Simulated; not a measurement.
# The vacancy V_Zn in ZnS (F-43m) at charge −1, part 2 of 2

Wanted: the geometry of V_Zn at charge −1 in ZnS (F-43m), and the states that it brings. We take a cell of 54 host atoms with 1 Zn taken out.

Plane-wave PAW DFT, r2SCAN; relaxation and single points of a defect supercell at fixed charge in a uniform background.

So far: Starting point; Relaxation, r2SCAN.

**2. Relaxation, r2SCAN (continued)**

Level of this step: plane-wave PAW DFT, r2SCAN; relaxation of all atoms of a defect supercell at fixed charge in a uniform background; PAW set soft_1.

Step by step:

```
step  energy less that of the first step (eV)  largest force component (eV/Å)
   1                                   0.0000                          0.9289
   2                                  -0.5664                          0.4918
   3                                  -0.7475                          0.2096
   4                                  -0.7812                          0.1213
   5                                  -0.7608                          0.1921
   6                                  -0.7895                          0.0136
```

Relaxation step 5 was tried and not accepted.

The atoms that moved most (Å, from the sites as typed, ahead of the random displacement, the mean shift of all atoms taken out):

```
atom      dx      dy      dz  length
 S22   0.082   0.066   0.069   0.126
Zn41   0.055  -0.066   0.071   0.112
Zn45   0.052   0.069  -0.067   0.109
Zn29  -0.068   0.055   0.051   0.101
Zn11  -0.072  -0.044  -0.044   0.095
 Zn9   0.032   0.064  -0.063   0.095
 Zn5   0.034  -0.062   0.061   0.094
 S40   0.048  -0.039  -0.038   0.073
```

The largest force component ends at 0.0136 eV/Å, within the tolerance of 0.02 eV/Å. The energy fell by 0.79 eV, counted from the randomly displaced start.

Neighbours of the ideal centre at the end:

```
atom  distance (Å)
 S22         2.214
 S40         2.259
 S24         2.362
 S28         2.364
Zn45         3.729
Zn41         3.729
Zn29         3.742
 Zn9         3.742
Zn11         3.745
 Zn5         3.746
Zn50         3.757
Zn37         3.763
Zn43         3.775
Zn52         3.777
Zn35         3.780
Zn25         3.786
```

**3. Levels and charges at this geometry**

The relaxed structure is kept and the sampling changed to a 2×2×2 shifted mesh. This run also reports how far each state near the gap is spread, and the spin density at the nuclei.

The sampling is now a 2×2×2 shifted mesh.

qm1_M1.point/input.yaml reads:

```yaml
crystal:
  checkpoint: "../qm1_M1.relax.run"
  host: checkpoint
total_charge: -1
basis:
  ecutwfc: 500
  xc_grid: 2
hamiltonian:
  xc: r2scan
  pseudopotentials: { kind: paw, paw: { folder: soft_1 } }
kpoints:
  mp_grid: { grid: [2, 2, 2], shift: [0.5, 0.5, 0.5] }
magnetization:
  spin_polarized: true
  initial_magnetization: 1
  spin_locking: { lock_magnetization: hard }
scf:
  occupations: { method: fermi_dirac, width: 0.01 }
  max_iter: 100
output:
  forces: true
  eigenvalues: true
  charged_corrections:
    epsilon: 6.09
    static_epsilon: 9.21
    defect_position: [0.666667, 0.333333, 0.666667]
  eigenstates: { localisation: true }
  populations: true
  efg: {}
checkpoint:
  read: "../qm1_M1.relax.run"
  write: "../qm1_M1.point.run"
  compress: false
  write_wavefunctions: false
  write_every: 100000
```

Started as:

```console
$ dft run input.yaml --threads 4 --pin off --max-ram 15073MiB --backend cpu --events-out ev --progress --plain --runs-dir out
```

Numbers of over 12 decimals in the logs are rounded to 6 here.

What it wrote:

```text
[...]
crystal.checkpoint: the structure is that of <dir>, a `relax` run, at its step 6: its result, under r2scan at a charge of -1 e; 53 atoms read, 0 with a starting moment; crystal.structure_sha256 for this input is
[...]
Crystal: 53 atoms, lattice volume = 1057.178 Å³
Basis set: ecut = 500 eV, 26813 PW (Γ), exchange–correlation on 180×180×180 points (8 copies of the dense FFT grid, shifted against one another)
Bands: 291, of which v1, the nominal top of the filled ones, is band 238 counted from 1 (237 counted from 0)
Symmetry: 1 space group operations
[...]
k-points: 4 of 8 (time reversal used)
[...]
Stability of the state it starts from, as read at its close in the collinear treatment: not read, because the mixer in use, unlike msr1, does not test its closes by its own steps (another_mixer); its run was given moments
Starting moments: Σ|m| = 1 μB on 53 of 53 sites; this step starts from the density that it was given
[...]
SCF iter  17: F=-110967.561700 eV  HF=-110967.561700 eV  |F-HF|=1.02e-10  |Δ(HF+E_count)|=   8.35e-9  Δρ=7.95e-7 (↑7.88e-7 ↓7.95e-7)  dr2=2.44e-8  dr2_τ=1.30e-10  dr2_m=3.37e-10  M=1.000 μB ∫|m|=1.134 μB  ethr=1.90e-11  ⟨swp⟩=3.5  Hψ=6352  notcnv=0
SCF 1 converged in 17 iterations: F = -110967.561700 eV  dr2 = 2.44e-8
[...]
this state was not tested for a lower state beside it, because the mixer in use, unlike msr1, does not test its closes by its own steps (another_mixer; see scf.mixing.algorithm and scf.lower_state_search)
SCF converged after 17 iterations
Magnetization: 1.0000 μB (238.0000 up, 237.0000 down)
Absolute magnetization: 1.1397 μB (∫|ρ↑−ρ↓|, with the PAW one-centre terms)
[...]
Per-site moments (μB) at R_I (Å): [(0.000481811, 0.959741), (0.033372, 0.960851), (0.000465875, 0.961550), [... 50 left out ...]
Free energy (F): -110967.561700 eV
[...]
Internal energy: -110967.557765 eV  (E = F + TS)
E sigma→0 (E₀):  -110967.559733 eV
Entropy (-TS):   -0.003935 eV (-0.074 meV/atom)
Fermi energy:    5.432110 (↑ 6.933913, ↓ 5.432110) eV
[...]
--- Forces (eV/Å), atoms counted from 1 ---
  atom   1  Zn     0.01547726     0.02875452     0.01628110
  atom   2  S      0.00918767    -0.01415554    -0.04301878
  [... 2 atoms left out ...]
  atom   5  Zn     0.01779010     0.07941100    -0.09867099
  [... 3 atoms left out ...]
  atom   9  Zn     0.02013792    -0.11047532     0.08387058
  [... 1 atom left out ...]
  atom  11  Zn     0.12614760     0.06971886     0.07026049
  [... 10 atoms left out ...]
  atom  22  S     -0.04747682     0.01034874     0.00451559
  [... 1 atom left out ...]
  atom  24  S     -0.06972662    -0.02230120     0.07576152
  [... 3 atoms left out ...]
  atom  28  S     -0.07220801     0.06856245    -0.02760037
  atom  29  Zn     0.06807039     0.01416177     0.02226123
  [... 10 atoms left out ...]
  atom  40  S      0.01094007    -0.02062341    -0.02835291
  atom  41  Zn     0.04338046     0.02834872    -0.00602636
  [... 3 atoms left out ...]
  atom  45  Zn     0.04876740    -0.00411854     0.03417598
  [... 8 atoms left out ...]
  max |Σ_I F_I| component: 4.60e-4 eV/Å
--- PAW observables at the nuclei: V_zz in 10²¹ V/m², potentials from the cell's mean, atoms counted from 1 ---
  [... 8 lines on atoms farther from the defect left out ...]
  atom   5  Zn V_zz =    -2.853438   η = 0.2833   by run symmetry: allowed
            electrostatic potential = -3942.135409 V   contact ρ = 169879.165965 e/Å³   contact ρ_s (e/Å³): all electrons -0.199240, valence -0.196526
  [... 6 lines on atoms farther from the defect left out ...]
  atom   9  Zn V_zz =    -2.911495   η = 0.3094   by run symmetry: allowed
[...]
atom  11  Zn V_zz =    -3.460822   η = 0.2503   by run symmetry: allowed
[...]
atom  22  S  V_zz =    -7.502578   η = 0.0173   by run symmetry: allowed
[...]
atom  24  S  V_zz =    -2.366472   η = 0.1748   by run symmetry: allowed
[...]
atom  28  S  V_zz =    -2.100083   η = 0.1712   by run symmetry: allowed
[...]
atom  29  Zn V_zz =    -3.631088   η = 0.3419   by run symmetry: allowed
[...]
atom  40  S  V_zz =    -4.001955   η = 0.0150   by run symmetry: allowed
[...]
atom  41  Zn V_zz =    -3.393008   η = 0.2876   by run symmetry: allowed
[...]
atom  45  Zn V_zz =    -3.400841   η = 0.3136   by run symmetry: allowed
[...]
--- Charged-cell corrections in eV (Makov–Payne, q = -1.000 e, ε = 6.090 of the electrons, 9.210 with the ions) ---
[...]
E_corr1          = +0.335193  (monopole, q²α_M/2εL)
  F Makov-Payne    = n/a  (the rows are of the electrons' constant alone; dft place-levels tells what screens the charge)
[...]
--- Band table (eV; the first three rows and the last of 8) ---
[...]
[... further k-points left out ...]
--- Löwdin populations: 53 sites ---
  site symbol       q [e]    m [muB]
     0     Zn     10.6805     0.0000
     1      S      7.1161     0.0497
  [... 2 atoms left out ...]
     4     Zn     10.6815     0.0004
  [... 3 atoms left out ...]
     8     Zn     10.6814     0.0004
  [... 1 atom left out ...]
    10     Zn     10.6818     0.0003
  [... 10 atoms left out ...]
    21      S      7.0814     0.0416
  [... 1 atom left out ...]
    23      S      7.0091     0.2237
  [... 3 atoms left out ...]
    27      S      7.0037     0.2366
    28     Zn     10.6842     0.0002
  [... 10 atoms left out ...]
    39      S      7.0354     0.1351
    40     Zn     10.6855     0.0004
  [... 3 atoms left out ...]
    44     Zn     10.6854     0.0004
  [... 8 atoms left out ...]
  spilling = 0.010656 (of n_electrons = 475.000000)
```

Wall time 8 min (4 threads of Arm Neoverse V2, shared host); peak memory 7.9 GiB.

Under r2SCAN at a 2×2×2 shifted mesh the largest force component on this structure is 0.13 eV/Å, so it isn't at rest in these settings.

From eigenstates.tsv, first k-point; energies on the run's zero. The participation number counts the atoms that a state is spread over, of 53; bands count from 0.

```csv
spin,band,energy (eV),occupation,participation,largest share on,share
down,230,4.697,1.00,38.0,S47,0.05
down,231,4.831,1.00,29.6,S22,0.08
down,232,4.841,1.00,28.3,S22,0.09
down,233,5.083,1.00,26.3,S40,0.12
down,234,5.103,1.00,27.6,S28,0.08
down,235,5.218,1.00,5.1,S22,0.42
down,236,5.500,0.00,11.3,S40,0.23
down,237,5.546,0.00,8.7,S28,0.23
down,238,8.534,0.00,50.6,Zn31,0.03
down,239,9.235,0.00,47.0,Zn33,0.03
down,240,9.423,0.00,41.5,Zn21,0.06
up,232,4.786,1.00,29.3,S22,0.08
up,233,4.963,1.00,21.5,S28,0.14
up,234,4.978,1.00,21.0,S40,0.16
up,235,5.148,1.00,4.8,S22,0.43
up,236,5.328,1.00,27.8,S28,0.10
up,237,5.345,1.00,23.0,S40,0.14
up,238,8.521,0.00,50.8,Zn31,0.03
up,239,9.233,0.00,47.2,Zn33,0.03
up,240,9.416,0.00,42.0,Zn21,0.06
up,241,9.566,0.00,48.9,Zn21,0.03
up,242,9.570,0.00,47.9,Zn52,0.03
```

Valence electrons by atom (Löwdin), nearest atoms first, with the excess over far atoms of the same element, which can also hold differences between inequivalent host sites (the log counts sites from 0):

```csv
atom,distance from the centre (Å),electrons,excess
S22,2.21,7.081,-0.050
S40,2.26,7.035,-0.096
S24,2.36,7.009,-0.122
S28,2.36,7.004,-0.128
Zn45,3.73,10.685,0.006
Zn41,3.73,10.686,0.006
Zn29,3.74,10.684,0.005
Zn9,3.74,10.681,0.002
```

The largest moments in the atoms' spheres: S28 0.14, S24 0.14, S40 0.08, S32 0.05, S16 0.04, S2 0.03 μB.

Contact couplings A = (2/3) μ0 ge μB gN μN ρs / (2S h), for each element's most abundant magnetic isotope:

| atom | isotope | distance from the centre (Å) | contact spin density (e/Å³) | A (MHz) |
| --- | --- | --- | --- | --- |
| S28 | 33S | 2.36 | 0.504 | 25.7 |
| S24 | 33S | 2.36 | 0.482 | 24.5 |
| S40 | 33S | 2.26 | 0.326 | 16.6 |
| Zn50 | 67Zn | 3.76 | -0.294 | -12.2 |
| Zn37 | 67Zn | 3.76 | -0.286 | -11.9 |
| Zn35 | 67Zn | 3.78 | -0.265 | -11.0 |
| Zn25 | 67Zn | 3.79 | -0.253 | -10.5 |
| Zn52 | 67Zn | 3.78 | -0.224 | -9.3 |
| Zn43 | 67Zn | 3.77 | -0.214 | -8.9 |
| Zn5 | 67Zn | 3.75 | -0.199 | -8.3 |

From the caveats of place-levels on the r2SCAN run of this state at a 2×2×2 shifted mesh, each cut to its opening words:

- charge −1 (1 μB): it parts from the run at its places by a charge that spreads by about 2.7 Å along one vector (1.6 Å or more is wide), by its potential at epsilon 6.09, taken [...]
- charge −1 (1 μB): flagged: stability check not made

**4. Outcome**

| Quantity | Value |
| --- | --- |
| charge | −1 |
| total moment | 1.00 μB, locked in the input |
| energy gained in the first finished relaxation of this state as set up | 0.79 eV, from the randomly displaced start |
| largest displacement from the ideal sites | 0.13 Å |
| atoms nearest to the centre | S 2.21, S 2.26, S 2.36, S 2.36, Zn 3.73, Zn 3.73, Zn 3.74, Zn 3.74, Zn 3.75, Zn 3.75, Zn 3.76, Zn 3.76, Zn 3.77, Zn 3.78 Å |
| states at the filling edge | filled in part |
| largest moment in an atom's sphere | 0.14 μB on S28; 1 other comes within a tenth of that |

What this shows: At charge −1 the cell relaxes by 0.79 eV from its start (a figure that depends in part on that start) in its first finished relaxation; after the last one (r2SCAN) atoms stand up to 0.13 Å from the ideal sites. place-levels (r2SCAN) holds charge −1 at 1 μB, and puts (0/−1) at 0.23 eV and (−1/−2) at 0.68 eV above the valence top, with a gap of 2.70 eV. The energy fell by 0.790 eV from the randomly displaced start; against the sites as typed, S22 ends farthest off, by 0.13 Å, once the mean shift is taken out. Against a neutral run at the same places, place-levels reads the difference in charge as wide (2.70 Å where it is widest against the cell, wide from 1.62 Å); the carrier so read can be that of either run. Under r2SCAN at a 2×2×2 shifted mesh, some levels at the filling edge are filled in part, under a smearing of 0.01 eV. Under r2SCAN the spin or a carrier reads as spread out; as far as it is, those hyperfine couplings shrink as the cell grows and aren't those of a centre alone. Limits: r2SCAN makes the gap too small and tends to spread out bound carriers; force components of up to 0.13 eV/Å remain in a run at the final settings.

[Logs are printed without paths, hosts, clocks, repeated set-up lines and the standing remarks that a program may print on its own settings, such as how far it seeks lower states.]

[Hosts, paths, dates, database ids (printed as entryN), source tags and the programs' standing remarks are cut or masked in the printed files.]

[A defect's name tells the site on which it was built; relaxed atoms can leave that site.]

[For some hosts the program warned that the k-mesh of the response run may be too coarse for force constants and the static dielectric constant; such warnings are not shown here.]
